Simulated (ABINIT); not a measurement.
# Beyond one shot: CsBH4 (F-43m), part 2 of 3

Wanted: G0W0 and self-consistent gaps of CsBH4 (F-43m), with the cost of the cycles.

ABINIT 10.8.3; LDA and many-body steps on it, plane waves. Known limits of the many-body steps: not at the basis limit; no spin-orbit coupling; coarse k mesh.

So far. Step 5 (evGW0, cycle 1): Against G0W0 in ABINIT (2×2×2 mesh, 73 bands, screening to 106.1 eV, Godby-Needs plasmon pole), the gap moves by +0.510 eV. This first cycle still uses the starting levels; it takes the full correction, at all points of the mesh, and its linearised value is 7.991 eV. Step 6 (evGW0, cycle 2): Against the cycle before, the gap moves by −0.166 eV.

## 7. evGW0, cycle 3

Level of this step: evGW0 on LDA, plane waves, norm-conserving pseudopotentials (ABINIT).

File run.abi:

```
acell 3*1.0 Angstrom
rprim 
  0.000000000000 3.665985860000 3.665985860000
  3.665985860000 0.000000000000 3.665985860000
  3.665985860000 3.665985860000 0.000000000000
ntypat 3
znucl 55 5 1
natom 6
typat 1 2 3 3 3 3
xred 
  0.000000000000 0.000000000000 0.000000000000
  0.500000000000 0.500000000000 0.500000000000
  0.596621622500 0.596621622500 0.596621622500
  0.210135132500 0.596621622500 0.596621622500
  0.596621622500 0.596621622500 0.210135132500
  0.596621622500 0.210135132500 0.596621622500
pp_dirpath "pseudos"
pseudos "Cs.upf, B.upf, H.upf"
ecut 34
ngkpt 2 2 2
nshiftk 1
shiftk 0 0 0
kptopt 1
chksymbreak 0
istwfk *1
occopt 1
irdwfk 1
optdriver 4
nband 73
gwcalctyp 10
ecutsigx 34
symsigma 1
nkptgw 3
kptgw 
  0.0000000000 0.0000000000 0.0000000000
  0.5000000000 0.0000000000 0.0000000000
  0.5000000000 0.5000000000 0.0000000000
bdgw 
  1 12
  1 12
  1 12
ecuteps 3.9
irdscr 1
ppmodel 1
irdqps 1
indata_prefix "in"
outdata_prefix "out"
tmpdata_prefix "tmp"
```

Run with:

```bash
$ OMP_NUM_THREADS=1 mpirun -n 4 abinit run.abi > log
```

The program printed:

```text
.Version 10.8.3 of ABINIT. v10.8.2 released Aug 2026.

 Symmetries : space group F-4 3 m (#216); Bravais cF (face-center cubic)
[... echo of the input left out ...]
== DATASET  1 ==================================================================
-   mpi_nproc: 4, omp_nthreads: 1 (-1 if OMP is not activated)

--- !DatasetInfo
iteration_state: {dtset: 1, }
dimensions: {natom: 6, nkpt: 3, mband: 73, nsppol: 1, nspinor: 1, nspden: 1, mpw: 6346, }
cutoff_energies: {ecut:  34.0, pawecutdg:  -1.0, }
[...]
Convergence of QP corrections
 >>>>> For spin  1 <<<<<
.  kptgw no:  1; Maximum DeltaE = (   0.574  -0.145) for band index:  1
.  kptgw no:  2; Maximum DeltaE = (   0.480  -0.105) for band index:  1
.  kptgw no:  3; Maximum DeltaE = (   0.466  -0.070) for band index:  1

== END DATASET(S) ==============================================================
================================================================================

 -outvars: echo values of variables after computation  --------
           etotal      0.0000000000E+00
            nband          73
             nkpt           3
          spgroup         216
 [... the other variables as echoed above ...]

 Calculation completed.
```

Wall time 13 s (4 MPI ranks of Arm Neoverse V1, shared host); peak memory 0.98 GiB; 51 s of CPU time.

This step gave:

- quasiparticle gap on the points computed: 8.342 eV
- gap of the density functional on the mesh: 5.297 eV
- k of the valence top: 0.5, 0.5, 0
- k of the conduction bottom: 0.5, 0.5, 0
- least direct quasiparticle gap on the computed points: 8.342 eV

Against the cycle before, the gap moves by +0.007 eV.

## 8. Screening, 2×2×2 mesh, 73 bands, screening to 106.1 eV

This step: RPA screening on LDA, plane waves, norm-conserving pseudopotentials.

Changes to run.abi since step 7:

```diff
@@ -27,20 +27,13 @@
 irdwfk 1
-optdriver 4
+optdriver 3
 nband 73
+ecuteps 3.9
+inclvkb 2
+awtr 1
+symchi 1
 gwcalctyp 10
-ecutsigx 34
-symsigma 1
-nkptgw 3
-kptgw 
-  0.0000000000 0.0000000000 0.0000000000
-  0.5000000000 0.0000000000 0.0000000000
-  0.5000000000 0.5000000000 0.0000000000
-bdgw 
-  1 12
-  1 12
-  1 12
-ecuteps 3.9
-irdscr 1
-ppmodel 1
-irdqps 1
+mbpt_sciss 3.036 eV
+nqptdm 1
+qptdm 
+  0 0 0
 indata_prefix "in"
```

The program printed:

```text
.Version 10.8.3 of ABINIT. v10.8.2 released Aug 2026.

 Symmetries : space group F-4 3 m (#216); Bravais cF (face-center cubic)
[... echo of the input left out ...]
== DATASET  1 ==================================================================
-   mpi_nproc: 4, omp_nthreads: 1 (-1 if OMP is not activated)

--- !DatasetInfo
iteration_state: {dtset: 1, }
dimensions: {natom: 6, nkpt: 3, mband: 73, nsppol: 1, nspinor: 1, nspden: 1, mpw: 6346, }
cutoff_energies: {ecut:  34.0, pawecutdg:  -1.0, }
electrons: {nelect:   1.60000000E+01, charge:   0.00000000E+00, occopt:   1.00000000E+00, tsmear:   1.00000000E-02, }

 SCREENING: Calculation of the susceptibility and dielectric matrices

 Based on a program developped by R.W. Godby, V. Olevano, G. Onida, and L. Reining.
 Incorporated in ABINIT by V. Olevano, G.-M. Rignanese, and M. Torrent.
.Using double precision arithmetic ; gwpc =  8

[... cell and pseudopotentials left out ...]
--------------------------------------------------------------------------------

 ==== K-mesh for the wavefunctions ====
 Number of points in the irreducible wedge :     3
[... list of points left out ...]
 Together with 24 symmetry operations and time-reversal symmetry
 yields     8 points in the full Brillouin Zone.

 ==== Q-mesh for the screening function ====
 Number of points in the irreducible wedge :     3
[... list of points left out ...]
 Together with 24 symmetry operations and time-reversal symmetry
 yields     8 points in the full Brillouin Zone.

 setmesh: FFT mesh size selected  =    36x   36x   36
          total number of points  =        46656

 vcoul_init : cutoff-mode = AUXILIARY_FUNCTION
 q-points for optical limit:   1
     1)      0.000010    0.000020    0.000030

 Dielectric matrix will be calculated only for some
 selected q points provided by the user through the input variables
 nqptdm and qptdm

- screening: taking advantage of time-reversal symmetry
- Maximum band index for partially occupied states nbvw = 8
- Remaining bands to be divided among processors   nbcw = 65
- Number of bands treated by each node ~16

 rdqps: reading QP wavefunctions of the previous step
        looking for file in_QPS
 file not found, 1st iteration initialized with KS eigenelements

 screening : performing a first self-consistency
 update of the energies in W by a scissor operator
 applying a scissor operator of [eV] :   3.036

 Number of electrons calculated from density =   16.0000; Expected =   16.0000
 average of density, n =  0.024061
 r_s =    2.1488
 omega_plasma =   14.9629 [eV]

 calculating chi0 at frequencies [eV] :
  1    0.000000E+00    0.000000E+00
  2    0.000000E+00    1.496291E+01

--------------------------------------------------------------------------------
  q-point number  1        q = ( 0.000000, 0.000000, 0.000000) [r.l.u.]
--------------------------------------------------------------------------------
[... chi0 elements left out ...]
 For q-point:  0.000010 0.000020 0.000030
  dielectric constant =   2.0562
  dielectric constant without local fields =   2.3236

  Average fulfillment of the sum rule on Im[epsilon] for q-point    1 :     82.10  [%]
[... wings left out ...]
== END DATASET(S) ==============================================================
================================================================================

 -outvars: echo values of variables after computation  --------
           etotal      0.0000000000E+00
            nband          73
             nkpt           3
          spgroup         216
 [... the other variables as echoed above ...]

 Calculation completed.
```

Run time: 4.6 s. Hardware: 4 MPI ranks; peak memory 0.74 GiB; 18 s of CPU time.

Numbers from this step:

| Item | Value |
| --- | --- |
| ε∞ with local fields, on this mesh, along the program's q direction | 2.056 |
| the same without local fields | 2.324 |
| plasma frequency | 14.96 eV |
| plane waves in the screening matrix | 259 |

This screening uses the functional's bands under a rigid shift, the mean opening of the cycle before.

## 9. Screening, 2×2×2 mesh, 73 bands, screening to 106.1 eV

This step: RPA screening on LDA from quasiparticle energies, plane waves, norm-conserving pseudopotentials.

Changes to run.abi since step 8:

```diff
@@ -33,7 +33,8 @@
 symchi 1
+irdqps 1
 gwcalctyp 10
-mbpt_sciss 3.036 eV
-nqptdm 1
+nqptdm 2
 qptdm 
-  0 0 0
+  0.5000000000 0.0000000000 0.0000000000
+  0.5000000000 0.5000000000 0.0000000000
 indata_prefix "in"
```

File mrgscr.stdin:

```
2
merged
q0_SCR
out_SCR
1
```

Run with:

```bash
$ OMP_NUM_THREADS=1 mpirun -n 4 abinit run.abi > log; mrgscr < mrgscr.stdin
```

The program printed:

```text
.Version 10.8.3 of ABINIT. v10.8.2 released Aug 2026.

 Symmetries : space group F-4 3 m (#216); Bravais cF (face-center cubic)
[... echo of the input left out ...]
== DATASET  1 ==================================================================
-   mpi_nproc: 4, omp_nthreads: 1 (-1 if OMP is not activated)

--- !DatasetInfo
iteration_state: {dtset: 1, }
dimensions: {natom: 6, nkpt: 3, mband: 73, nsppol: 1, nspinor: 1, nspden: 1, mpw: 6346, }
cutoff_energies: {ecut:  34.0, pawecutdg:  -1.0, }
[...]
q-point number  2        q = ( 0.500000, 0.500000, 0.000000) [r.l.u.]
--------------------------------------------------------------------------------
[... chi0 elements left out ...]
  Average fulfillment of the sum rule on Im[epsilon] for q-point    3 :     88.68  [%]

== END DATASET(S) ==============================================================
================================================================================

 -outvars: echo values of variables after computation  --------
           etotal      0.0000000000E+00
            nband          73
             nkpt           3
          spgroup         216
 [... the other variables as echoed above ...]

 Calculation completed.
```

The job ended after 3.8 s (4 MPI ranks; peak memory 0.49 GiB).

Numbers from this step:

* plasma frequency: 14.96 eV
* plane waves in the screening matrix: 259

This screening reads the quasiparticle levels of the cycle before.

## 10. evGW, cycle 1

This step: evGW on LDA, plane waves, norm-conserving pseudopotentials.

Changes to run.abi since step 9:

```diff
@@ -27,14 +27,20 @@
 irdwfk 1
-optdriver 3
+optdriver 4
 nband 73
-ecuteps 3.9
-inclvkb 2
-awtr 1
-symchi 1
-irdqps 1
 gwcalctyp 10
-nqptdm 2
-qptdm 
+ecutsigx 34
+symsigma 1
+nkptgw 3
+kptgw 
+  0.0000000000 0.0000000000 0.0000000000
   0.5000000000 0.0000000000 0.0000000000
   0.5000000000 0.5000000000 0.0000000000
+bdgw 
+  1 12
+  1 12
+  1 12
+ecuteps 3.9
+irdscr 1
+ppmodel 1
+irdqps 1
 indata_prefix "in"
```

Run with:

```bash
$ OMP_NUM_THREADS=1 mpirun -n 4 abinit run.abi > log
```

The program printed:

```text
.Version 10.8.3 of ABINIT. v10.8.2 released Aug 2026.

 Symmetries : space group F-4 3 m (#216); Bravais cF (face-center cubic)
[... echo of the input left out ...]
== DATASET  1 ==================================================================
-   mpi_nproc: 4, omp_nthreads: 1 (-1 if OMP is not activated)

--- !DatasetInfo
iteration_state: {dtset: 1, }
dimensions: {natom: 6, nkpt: 3, mband: 73, nsppol: 1, nspinor: 1, nspden: 1, mpw: 6346, }
cutoff_energies: {ecut:  34.0, pawecutdg:  -1.0, }
[...]
Convergence of QP corrections
 >>>>> For spin  1 <<<<<
.  kptgw no:  1; Maximum DeltaE = (  -1.290  -0.063) for band index:  1
.  kptgw no:  2; Maximum DeltaE = (  -1.353   0.031) for band index:  1
.  kptgw no:  3; Maximum DeltaE = (  -1.377   0.005) for band index:  1

== END DATASET(S) ==============================================================
================================================================================

 -outvars: echo values of variables after computation  --------
           etotal      0.0000000000E+00
            nband          73
             nkpt           3
          spgroup         216
 [... the other variables as echoed above ...]

 Calculation completed.
```

Run time: 13 s. Hardware: 4 MPI ranks; peak memory 0.98 GiB.

This step gave:

| Property | Result |
| --- | --- |
| quasiparticle gap on the points computed | 8.851 eV |
| gap of the density functional on the mesh | 5.297 eV |
| k of the valence top | 0.5, 0.5, 0 |
| k of the conduction bottom | 0.5, 0.5, 0 |
| least direct quasiparticle gap on the computed points | 8.851 eV |

Against G0W0 in ABINIT (2×2×2 mesh, 73 bands, screening to 106.1 eV, Godby-Needs plasmon pole), the gap moves by +0.860 eV.

## 11. Screening, 2×2×2 mesh, 73 bands, screening to 106.1 eV

This step: RPA screening on LDA, plane waves, norm-conserving pseudopotentials.

Changes to run.abi since step 10:

```diff
@@ -27,20 +27,13 @@
 irdwfk 1
-optdriver 4
+optdriver 3
 nband 73
+ecuteps 3.9
+inclvkb 2
+awtr 1
+symchi 1
 gwcalctyp 10
-ecutsigx 34
-symsigma 1
-nkptgw 3
-kptgw 
-  0.0000000000 0.0000000000 0.0000000000
-  0.5000000000 0.0000000000 0.0000000000
-  0.5000000000 0.5000000000 0.0000000000
-bdgw 
-  1 12
-  1 12
-  1 12
-ecuteps 3.9
-irdscr 1
-ppmodel 1
-irdqps 1
+mbpt_sciss 3.556 eV
+nqptdm 1
+qptdm 
+  0 0 0
 indata_prefix "in"
```

The program printed:

```text
.Version 10.8.3 of ABINIT. v10.8.2 released Aug 2026.

 Symmetries : space group F-4 3 m (#216); Bravais cF (face-center cubic)
[... echo of the input left out ...]
== DATASET  1 ==================================================================
-   mpi_nproc: 4, omp_nthreads: 1 (-1 if OMP is not activated)

--- !DatasetInfo
iteration_state: {dtset: 1, }
dimensions: {natom: 6, nkpt: 3, mband: 73, nsppol: 1, nspinor: 1, nspden: 1, mpw: 6346, }
cutoff_energies: {ecut:  34.0, pawecutdg:  -1.0, }
[...]
[... chi0 elements left out ...]
 For q-point:  0.000010 0.000020 0.000030
  dielectric constant =   2.0194
  dielectric constant without local fields =   2.2722

  Average fulfillment of the sum rule on Im[epsilon] for q-point    1 :     83.89  [%]
[... wings left out ...]
== END DATASET(S) ==============================================================
================================================================================

 -outvars: echo values of variables after computation  --------
           etotal      0.0000000000E+00
            nband          73
             nkpt           3
          spgroup         216
 [... the other variables as echoed above ...]

 Calculation completed.
```

Run time: 4.6 s. Hardware: 4 MPI ranks; peak memory 0.74 GiB; 18 s of CPU time.

This step gave:

* ε∞ with local fields, on this mesh, along the program's q direction: 2.019
* the same without local fields: 2.272
* plasma frequency: 14.96 eV
* plane waves in the screening matrix: 259

This screening uses the functional's bands under a rigid shift, the mean opening of the cycle before.

## 12. Screening, 2×2×2 mesh, 73 bands, screening to 106.1 eV

This step: RPA screening on LDA from quasiparticle energies, plane waves, norm-conserving pseudopotentials.

Changes to run.abi since step 11:

```diff
@@ -33,7 +33,8 @@
 symchi 1
+irdqps 1
 gwcalctyp 10
-mbpt_sciss 3.556 eV
-nqptdm 1
+nqptdm 2
 qptdm 
-  0 0 0
+  0.5000000000 0.0000000000 0.0000000000
+  0.5000000000 0.5000000000 0.0000000000
 indata_prefix "in"
```

mrgscr.stdin is that of step 9.

Run with:

```bash
$ OMP_NUM_THREADS=1 mpirun -n 4 abinit run.abi > log; mrgscr < mrgscr.stdin
```

The program printed:

```text
.Version 10.8.3 of ABINIT. v10.8.2 released Aug 2026.

 Symmetries : space group F-4 3 m (#216); Bravais cF (face-center cubic)
[... echo of the input left out ...]
== DATASET  1 ==================================================================
-   mpi_nproc: 4, omp_nthreads: 1 (-1 if OMP is not activated)

--- !DatasetInfo
iteration_state: {dtset: 1, }
dimensions: {natom: 6, nkpt: 3, mband: 73, nsppol: 1, nspinor: 1, nspden: 1, mpw: 6346, }
cutoff_energies: {ecut:  34.0, pawecutdg:  -1.0, }
[...]
q-point number  2        q = ( 0.500000, 0.500000, 0.000000) [r.l.u.]
--------------------------------------------------------------------------------
[... chi0 elements left out ...]
  Average fulfillment of the sum rule on Im[epsilon] for q-point    3 :     90.56  [%]

== END DATASET(S) ==============================================================
================================================================================

 -outvars: echo values of variables after computation  --------
           etotal      0.0000000000E+00
            nband          73
             nkpt           3
          spgroup         216
 [... the other variables as echoed above ...]

 Calculation completed.
```

The job ended after 3.8 s (4 MPI ranks; peak memory 0.47 GiB; 15 s of CPU time).

This step gave:

```yaml
plasma_frequency: 14.96 eV
plane_waves_in_the_screening_matrix: 259
```

This screening reads the quasiparticle levels of the cycle before.

## 13. evGW, cycle 2

This step: evGW on LDA, plane waves, norm-conserving pseudopotentials.

Changes to run.abi since step 12:

```diff
@@ -27,14 +27,20 @@
 irdwfk 1
-optdriver 3
+optdriver 4
 nband 73
-ecuteps 3.9
-inclvkb 2
-awtr 1
-symchi 1
-irdqps 1
 gwcalctyp 10
-nqptdm 2
-qptdm 
+ecutsigx 34
+symsigma 1
+nkptgw 3
+kptgw 
+  0.0000000000 0.0000000000 0.0000000000
   0.5000000000 0.0000000000 0.0000000000
   0.5000000000 0.5000000000 0.0000000000
+bdgw 
+  1 12
+  1 12
+  1 12
+ecuteps 3.9
+irdscr 1
+ppmodel 1
+irdqps 1
 indata_prefix "in"
```

Run with:

```bash
$ OMP_NUM_THREADS=1 mpirun -n 4 abinit run.abi > log
```

The program printed:

```text
.Version 10.8.3 of ABINIT. v10.8.2 released Aug 2026.

 Symmetries : space group F-4 3 m (#216); Bravais cF (face-center cubic)
[... echo of the input left out ...]
== DATASET  1 ==================================================================
-   mpi_nproc: 4, omp_nthreads: 1 (-1 if OMP is not activated)

--- !DatasetInfo
iteration_state: {dtset: 1, }
dimensions: {natom: 6, nkpt: 3, mband: 73, nsppol: 1, nspinor: 1, nspden: 1, mpw: 6346, }
cutoff_energies: {ecut:  34.0, pawecutdg:  -1.0, }
[...]
Convergence of QP corrections
 >>>>> For spin  1 <<<<<
.  kptgw no:  1; Maximum DeltaE = (   0.344  -0.040) for band index:  1
.  kptgw no:  2; Maximum DeltaE = (   0.178  -0.079) for band index:  1
.  kptgw no:  3; Maximum DeltaE = (   0.204  -0.093) for band index:  1

== END DATASET(S) ==============================================================
================================================================================

 -outvars: echo values of variables after computation  --------
           etotal      0.0000000000E+00
            nband          73
             nkpt           3
          spgroup         216
 [... the other variables as echoed above ...]

 Calculation completed.
```

It took 13 s on 4 MPI ranks; peak memory 0.98 GiB; 52 s of CPU time.

This step gave:

* quasiparticle gap on the points computed: 8.907 eV
* gap of the density functional on the mesh: 5.297 eV
* k of the valence top: 0.5, 0.5, 0
* k of the conduction bottom: 0.5, 0.5, 0
* least direct quasiparticle gap on the computed points: 8.907 eV

Against the cycle before, the gap moves by +0.056 eV.

## 14. Screening, 2×2×2 mesh, 73 bands, screening to 106.1 eV

This step: RPA screening on LDA, plane waves, norm-conserving pseudopotentials.

Changes to run.abi since step 13:

```diff
@@ -27,20 +27,13 @@
 irdwfk 1
-optdriver 4
+optdriver 3
 nband 73
+ecuteps 3.9
+inclvkb 2
+awtr 1
+symchi 1
 gwcalctyp 10
-ecutsigx 34
-symsigma 1
-nkptgw 3
-kptgw 
-  0.0000000000 0.0000000000 0.0000000000
-  0.5000000000 0.0000000000 0.0000000000
-  0.5000000000 0.5000000000 0.0000000000
-bdgw 
-  1 12
-  1 12
-  1 12
-ecuteps 3.9
-irdscr 1
-ppmodel 1
-irdqps 1
+mbpt_sciss 3.612 eV
+nqptdm 1
+qptdm 
+  0 0 0
 indata_prefix "in"
```

The program printed:

```text
.Version 10.8.3 of ABINIT. v10.8.2 released Aug 2026.

 Symmetries : space group F-4 3 m (#216); Bravais cF (face-center cubic)
[... echo of the input left out ...]
== DATASET  1 ==================================================================
-   mpi_nproc: 4, omp_nthreads: 1 (-1 if OMP is not activated)

--- !DatasetInfo
iteration_state: {dtset: 1, }
dimensions: {natom: 6, nkpt: 3, mband: 73, nsppol: 1, nspinor: 1, nspden: 1, mpw: 6346, }
cutoff_energies: {ecut:  34.0, pawecutdg:  -1.0, }
[...]
[... chi0 elements left out ...]
 For q-point:  0.000010 0.000020 0.000030
  dielectric constant =   2.0156
  dielectric constant without local fields =   2.2669

  Average fulfillment of the sum rule on Im[epsilon] for q-point    1 :     84.08  [%]
[... wings left out ...]
== END DATASET(S) ==============================================================
================================================================================

 -outvars: echo values of variables after computation  --------
           etotal      0.0000000000E+00
            nband          73
             nkpt           3
          spgroup         216
 [... the other variables as echoed above ...]

 Calculation completed.
```

The job ended after 4.6 s (4 MPI ranks; peak memory 0.74 GiB; 18 s of CPU time).

This step gave:

```
ε∞ with local fields, on this mesh, along the program's q direction : 2.016
the same without local fields                                       : 2.267
plasma frequency                                                    : 14.96 eV
plane waves in the screening matrix                                 : 259
```

This screening uses the functional's bands under a rigid shift, the mean opening of the cycle before.

[end of part 2 of 3]

[Paths, hosts, dates, memory and timing lines, banners, echoed tables and standing remarks are left out of the program output.]

[Logs are printed without paths, hosts, clocks, repeated set-up lines and the standing remarks that a program may print on its own settings, such as how far it seeks lower states.]

[Runs of the session that timed out or met a known fault of the program may be left out.]

[Hosts, paths, dates, database ids (printed as entryN), source tags and the programs' standing remarks are cut or masked in the printed files.]

[G0W0 gaps are taken among the corrected bands and points alone; a level outside them can change the order at an edge.]

[Where the unnamed code stands beside ABINIT at settings called matched, ABINIT's density can come from a denser mesh and the files from another edition; pairs whose starting gaps differed by over 0.03 eV were left out, so agreement reads better than it is.]
